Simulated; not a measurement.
# How well the gap of AgCl (Fm-3m) can be computed, part 3 of 3

Wanted: the gap of AgCl (Fm-3m) by functionals, hybrids and G0W0, carried to the basis limit, with what remains uncertain.

Density functionals, hybrids, G0W0, plane waves, PAW. Known limits of the many-body steps: not at the basis limit; d shell near the gap, gap tends to lie low; no spin-orbit coupling; coarse k mesh.

So far. Step 11 (G0W0, 6×6×6 mesh, 281 empty bands, screening to 200 eV): Against the run with 6×6×6 mesh, 130 empty bands, screening to 120 eV, the gap moves by +0.04 eV. Step 12 (G0W0@PBE, 4×4×4 mesh, 130 empty bands, screening to 120 …): Against the run with 6×6×6 mesh, 130 empty bands, screening to 120 eV, the gap moves by +0.000 eV.

In doubt: masses and optical values from hybrid runs of this build are listed as unsure (step 13), which bears on the screening that GW takes from such a start; one-shot GW on d or f shells is unsure (steps 9, 10, 11, 12, 13, 14, 15, 16), so the values of those runs are not to be relied on.

## (13) G0W0@HSE06, 6×6×6 mesh, 130 empty bands, screening to 120 eV

One-shot GW remembers its start. Another functional's orbitals and levels show by how much.

This step: G0W0 on HSE06, plane waves, PAW.

The input, input.yaml:

```yaml
crystal:
  lattice:
    - [0.0, 2.7985, 2.7985]
    - [2.7985, 0.0, 2.7985]
    - [2.7985, 2.7985, 0.0]
  atoms:
    - { symbol: Ag, position: [0.0, 0.0, 0.0] }
    - { symbol: Cl, position: [0.5, 0.5, 0.5] }
kpoints:
  mp_grid: { grid: [6, 6, 6] }
hamiltonian:
  xc: hse06
scf:
  occupations: { method: fixed }
gw:
  n_empty_bands: 130
  ecut_chi: 120
  qp_bands: [v2, c2]
  qp_kpoints: band_edges
  screening: { model: contour_deformation }
```

Command:

```sh
dft run input.yaml --threads 3 --pin off --max-ram 92160MiB --backend cuda --events-out ev --progress --plain --runs-dir out --devices 1 --max-vram 13GiB  # rebuilt from the run's record
```

Numbers of over 12 decimals in the logs are rounded to 6 here.

Log:

```text
GPUs: using 1 of 1 available (devices: 1).
[...]
GPU FFT provider: cuFFT
GPU libraries: cuBLAS 13.8.2, cuFFT 12.4.0, cuSOLVER 12.3.4
Crystal: 2 atoms, lattice volume = 43.833 Å³
Basis set: ecut = 420 eV, 869 PW (Γ)
Bands: 17, of which v1, the nominal top of the filled ones, is band 13 counted from 1 (12 counted from 0)
Symmetry: 48 space group operations
[...]
k-points: 16 of 216
[...]
1    14     10.1362    -8.4378    -3.7620   -12.4369  0.8360    10.3736    10.3731  root
     1    15     17.0544    -6.2991    -4.2291   -10.7911  0.8189    17.3182    17.3174  root
[...]
12    12      4.3081   -35.5698     4.8034   -30.4452  0.7806     3.9854     3.9869  root
    12    13      4.3622   -35.7469     4.9020   -30.5687  0.7749     4.0848     4.0860  root
    12    14     10.6851    -7.1580    -4.1244   -11.5925  0.8401    10.9960    10.9952  root
    12    15     16.0240    -8.0767    -3.6783   -12.0923  0.8324    16.3625    16.3613  root
[key lines of the parts left out:]
Free energy (F): -8675.064230 eV
Fermi energy:    6.611718 eV
```

The job ended after 42 s (1 × NVIDIA H100 80GB HBM3 (shared by 6 runs) with 3 threads of AMD EPYC 7R13 (Zen 3), shared host; peak memory 1.4 GiB; 56 s of CPU time).

This step gave:

```yaml
bands_summed: 143
rpa_eps_infinity_on_this_mesh_eigenvalues: 3.651, 3.651, 3.651
plane_waves_in_the_screening_matrix: 137
g0w0_gap_on_the_mesh: 2.855 eV
k_of_the_valence_top: 0, 0, -0.5
k_of_the_conduction_bottom: 0, 0, 0
starting_gap_on_the_mesh: 2.423 eV
least_direct_g0w0_gap_on_the_computed_points: 5.109 eV
```

Against the run with 6×6×6 mesh, 130 empty bands, screening to 120 eV on PBE, the gap moves by +0.78 eV, while the start moved by +1.50 eV.

## (14) G0W0@PBE, 6×6×6 mesh, 130 empty bands, screening to 120 eV, plasmon pole

A plasmon pole stands in for the full frequency dependence of the screening; this run shows what that costs in accuracy.

This step: G0W0 on PBE, plane waves, PAW.

input.yaml: that of step 13 with these lines changed.

```diff
@@ -11,3 +11,3 @@
 hamiltonian:
-  xc: hse06
+  xc: pbe
 scf:
@@ -19,2 +19,2 @@
   qp_kpoints: band_edges
-  screening: { model: contour_deformation }
+  screening: { model: godby_needs }
```

Log:

```text
GPUs: using 1 of 1 available (devices: 1).
[...]
GPU FFT provider: cuFFT
GPU libraries: cuBLAS 13.8.2, cuFFT 12.4.0, cuSOLVER 12.3.4
Crystal: 2 atoms, lattice volume = 43.833 Å³
Basis set: ecut = 420 eV, 869 PW (Γ)
Bands: 17, of which v1, the nominal top of the filled ones, is band 13 counted from 1 (12 counted from 0)
Symmetry: 48 space group operations
[...]
k-points: 16 of 216
[...]
1    15     16.4992    -6.6795    -4.5940   -11.7448  0.8241    16.9724    16.9705  root
[...]
12    12      5.7654   -35.4541     5.5969   -28.6759  0.7792     4.5688     4.5841  root
    12    13      5.8327   -35.5138     5.6610   -28.6953  0.7649     4.6822     4.6753  root
    12    14     10.0686    -7.5201    -4.2877   -12.3420  0.8282    10.6040    10.6027  root
    12    15     15.6542    -8.7193    -3.9576   -13.0718  0.8268    16.0489    16.0491  root
[key lines of the parts left out:]
SCF converged after 6 iterations
Free energy (F): -8670.897795 eV
Fermi energy:    7.647295 eV
```

It took 19 s on 1 × NVIDIA H100 80GB HBM3 (shared by 6 runs) with 3 threads; peak memory 1.3 GiB.

This step gave:

| Quantity | Value |
| --- | --- |
| bands summed | 143 |
| plasmon-pole fit frequency | 28.60 eV |
| RPA ε∞ on this mesh (eigenvalues) | 4.865, 4.865, 4.865 |
| plane waves in the screening matrix | 137 |
| G0W0 gap on the mesh | 2.061 eV |
| k of the valence top | 0, 0, -0.5 |
| k of the conduction bottom | 0, 0, 0 |
| starting gap on the mesh | 0.9197 eV |
| least direct G0W0 gap on the computed points | 4.376 eV |

Against the run with 6×6×6 mesh, 130 empty bands, screening to 120 eV, the gap moves by −0.011 eV.

## (15) G0W0@PBE, 6×6×6 mesh, 130 empty bands, screening to 120 eV, hard PAW files

Other atomic data (hard PAW) test the pseudisation: the cutoff goes from 420 to 660 eV, with the same valence electrons.

input.yaml: that of step 14 with these lines changed.

```diff
@@ -12,2 +12,3 @@
   xc: pbe
+  pseudopotentials: { kind: paw, source: dft }
 scf:
@@ -19,2 +20,2 @@
   qp_kpoints: band_edges
-  screening: { model: godby_needs }
+  screening: { model: contour_deformation }
```

Log:

```text
GPUs: using 1 of 1 available (devices: 1).
[...]
GPU FFT provider: cuFFT
GPU libraries: cuBLAS 13.8.2, cuFFT 12.4.0, cuSOLVER 12.3.4
Crystal: 2 atoms, lattice volume = 43.833 Å³
Basis set: ecut = 660 eV, 1687 PW (Γ)
Bands: 17, of which v1, the nominal top of the filled ones, is band 13 counted from 1 (12 counted from 0)
Symmetry: 48 space group operations
[...]
k-points: 16 of 216
[...]
1    15     17.2128    -6.6656    -4.6576   -11.7302  0.7786    17.6223    17.6199  root
[...]
12    12      6.4731   -35.4374     5.5705   -28.6588  0.7312     5.2225     5.2650  root
    12    13      6.5408   -35.4974     5.6679   -28.6787  0.7222     5.3454     5.3900  root
    12    14     10.7841    -7.5133    -4.3399   -12.3332  0.8076    11.2666    11.2640  root
    12    15     16.3665    -8.6967    -3.9717   -13.0511  0.7974    16.7509    16.7492  root
[key lines of the parts left out:]
SCF converged after 8 iterations
Free energy (F): -8685.755125 eV
Fermi energy:    8.356579 eV
```

Elapsed: 27 s, on 1 × NVIDIA H100 80GB HBM3 (shared by 6 runs) with 3 threads; peak memory 1.2 GiB; 45 s of CPU time.

This step gave:

| Property | Result |
| --- | --- |
| bands summed | 143 |
| RPA ε∞ on this mesh (eigenvalues) | 4.859, 4.859, 4.859 |
| plane waves in the screening matrix | 137 |
| G0W0 gap on the mesh | 2.105 eV |
| k of the valence top | 0, 0, -0.5 |
| k of the conduction bottom | 0, 0, 0 |
| starting gap on the mesh | 0.9244 eV |
| least direct G0W0 gap on the computed points | 4.257 eV |

Against the run with 6×6×6 mesh, 130 empty bands, screening to 120 eV, the gap moves by +0.03 eV.

## (16) G0W0@LDA, 6×6×6 mesh, 130 empty bands, screening to 120 eV

This step: G0W0 on LDA, plane waves, PAW.

input.yaml: that of step 15 with these lines changed.

```diff
@@ -11,4 +11,3 @@
 hamiltonian:
-  xc: pbe
-  pseudopotentials: { kind: paw, source: dft }
+  xc: lda
 scf:
```

Log:

```text
GPUs: using 1 of 1 available (devices: 1).
[...]
GPU FFT provider: cuFFT
GPU libraries: cuBLAS 13.8.2, cuFFT 12.4.0, cuSOLVER 12.3.4
Crystal: 2 atoms, lattice volume = 43.833 Å³
Basis set: ecut = 420 eV, 869 PW (Γ)
Bands: 17, of which v1, the nominal top of the filled ones, is band 13 counted from 1 (12 counted from 0)
Symmetry: 48 space group operations
[...]
k-points: 16 of 216
[...]
1    15     15.9641    -6.7500    -4.8123   -12.2871  0.7766    16.6935    16.6888  root
[...]
12    12      5.3997   -35.3191     5.6122   -28.7530  0.7231     4.4176     4.4458  root
    12    13      5.4591   -35.3663     5.7051   -28.7642  0.7126     4.5332     4.5620  root
    12    14      9.4605    -7.6726    -4.4328   -12.9601  0.8022    10.3245    10.3152  root
    12    15     15.1518    -8.9018    -4.0838   -13.6632  0.7908    15.8369    15.8294  root
[key lines of the parts left out:]
SCF converged after 6 iterations
Free energy (F): -8502.799436 eV
Fermi energy:    7.335459 eV
```

Elapsed: 21 s, on 1 × NVIDIA H100 80GB HBM3 (shared by 6 runs) with 3 threads; peak memory 1.1 GiB.

Numbers from this step:

```yaml
bands_summed: 143
rpa_eps_infinity_on_this_mesh_eigenvalues: 5.345, 5.345, 5.345
plane_waves_in_the_screening_matrix: 137
g0w0_gap_on_the_mesh: 1.983 eV
k_of_the_valence_top: 0, 0, -0.5
k_of_the_conduction_bottom: 0, 0, 0
starting_gap_on_the_mesh: 0.6199 eV
least_direct_g0w0_gap_on_the_computed_points: 4.133 eV
```

Against the run with 6×6×6 mesh, 130 empty bands, screening to 120 eV on HSE06, the gap moves by −0.87 eV, while the start moved by −1.80 eV.

## (17) The ladder

Times are wall times on 1 × NVIDIA H100 80GB HBM3 (shared by 6 runs) with 3 threads of AMD EPYC 7R13 (Zen 3), shared host, good to a factor of about two. G0W0 rows are gaps on the mesh, lowered by the amount that the mesh misses the start's edges, a rough step that assumes the same correction there.

```
                                   level  gap (eV)  least direct gap (eV)   time
                                     PBE      0.92                   2.92  8.3 s
                                     LDA      0.62                   2.65  5.9 s
                                 PBE+SOC      0.88                   2.87   13 s
                                   HSE06      2.43                   4.45   15 s
                                    PBE0      3.13                   5.17   14 s
                                DDH-PBE0      2.68                   4.71   22 s
               G0W0@PBE (46 empty bands)      1.97                      -   13 s
              G0W0@PBE (130 empty bands)      2.07                      -   19 s
              G0W0@PBE (281 empty bands)      2.12                      -   42 s
       G0W0@PBE (130 empty bands, 4×4×4)      2.07                      -  7.7 s
            G0W0@HSE06 (130 empty bands)      2.85                      -   42 s
G0W0@PBE (130 empty bands, plasmon pole)      2.06                      -   19 s
    G0W0@PBE (130 empty bands, hard PAW)      2.11                      -   27 s
              G0W0@LDA (130 empty bands)      1.98                      -   21 s
```

## (18) Adding up the best estimate

```
                                                                   term      eV  running total (eV)
                                             G0W0 on the mesh, top rung   2.118               2.118
to the limit, by a line in one over the bands through the two top rungs  +0.042               2.160
                                            spin-orbit change, from PBE  −0.042               2.118
```

Changes that are not added in, each against a run with equal bands and cutoff:

```
                                                 change      eV
the coarser 4×4×4 mesh (change of the correction alone)  +0.003
                                            start HSE06   +0.78
                plasmon pole in place of full frequency   −0.01
                                         hard PAW files   +0.03
                                              start LDA   −0.09
```

## (19) Outcome

```
PBE gap                                        : 0.92 eV, indirect
HSE06                                          : 2.43 eV
PBE0                                           : 3.13 eV
DDH-PBE0                                       : 2.68 eV
G0W0, top rung on the mesh                     : 2.12 eV
best estimate, G0W0@PBE with spin-orbit change : 2.12 eV
GW settings of the top rung                    : 6×6×6 mesh, 281 empty bands, screening to 200 eV
known limits                                   : one-shot GW, static lattice; d shell near the gap, gap tends to lie low; coarse k mesh
```

**Reading.** The best estimate for G0W0@PBE is 2.12 eV, indirect by PBE+SOC, against 0.88 eV at the start (both with spin-orbit coupling). The pair of rungs below gives a limit −0.02 eV away. Of the changes left open the largest, +0.78 eV, comes from starting at HSE06. Among the functionals HSE06 comes nearest: +0.27 eV from the estimate without its spin-orbit term (2.16 eV). That ranking leans on the start chosen for G0W0. The RPA ε∞ on the GW mesh averages 4.9 against 5.0 from perturbation theory, which takes a denser mesh of its own and holds the xc response as well. All runs took 4.7 min, 67 % of it in G0W0. The 6×6×6 mesh is coarse for this cell (its supercell is 24 Å along the shortest edge). The RPA ε∞ on it, from the PBE start, is 4.85; such meshes misread the long-range screening, most where the gap is narrow. A d shell, filled or nearly so, lies near the gap. One-shot GW converges very slowly in bands there, not always from below, and on a semilocal start the gap tends to come out low; starts rich in exact exchange can overshoot instead.

[Paths, hosts, dates, memory and timing lines, banners, echoed tables and standing remarks are left out of the program output.]

[Logs are printed without paths, hosts, clocks, repeated set-up lines and the standing remarks that a program may print on its own settings, such as how far it seeks lower states.]

[Runs of the session that timed out or met a known fault of the program may be left out.]

[Cells called generated may have been cut or substituted from an entry of the Crystallography Open Database or the Materials Project.]

[Hosts, paths, dates, database ids (printed as entryN), source tags and the programs' standing remarks are cut or masked in the printed files.]
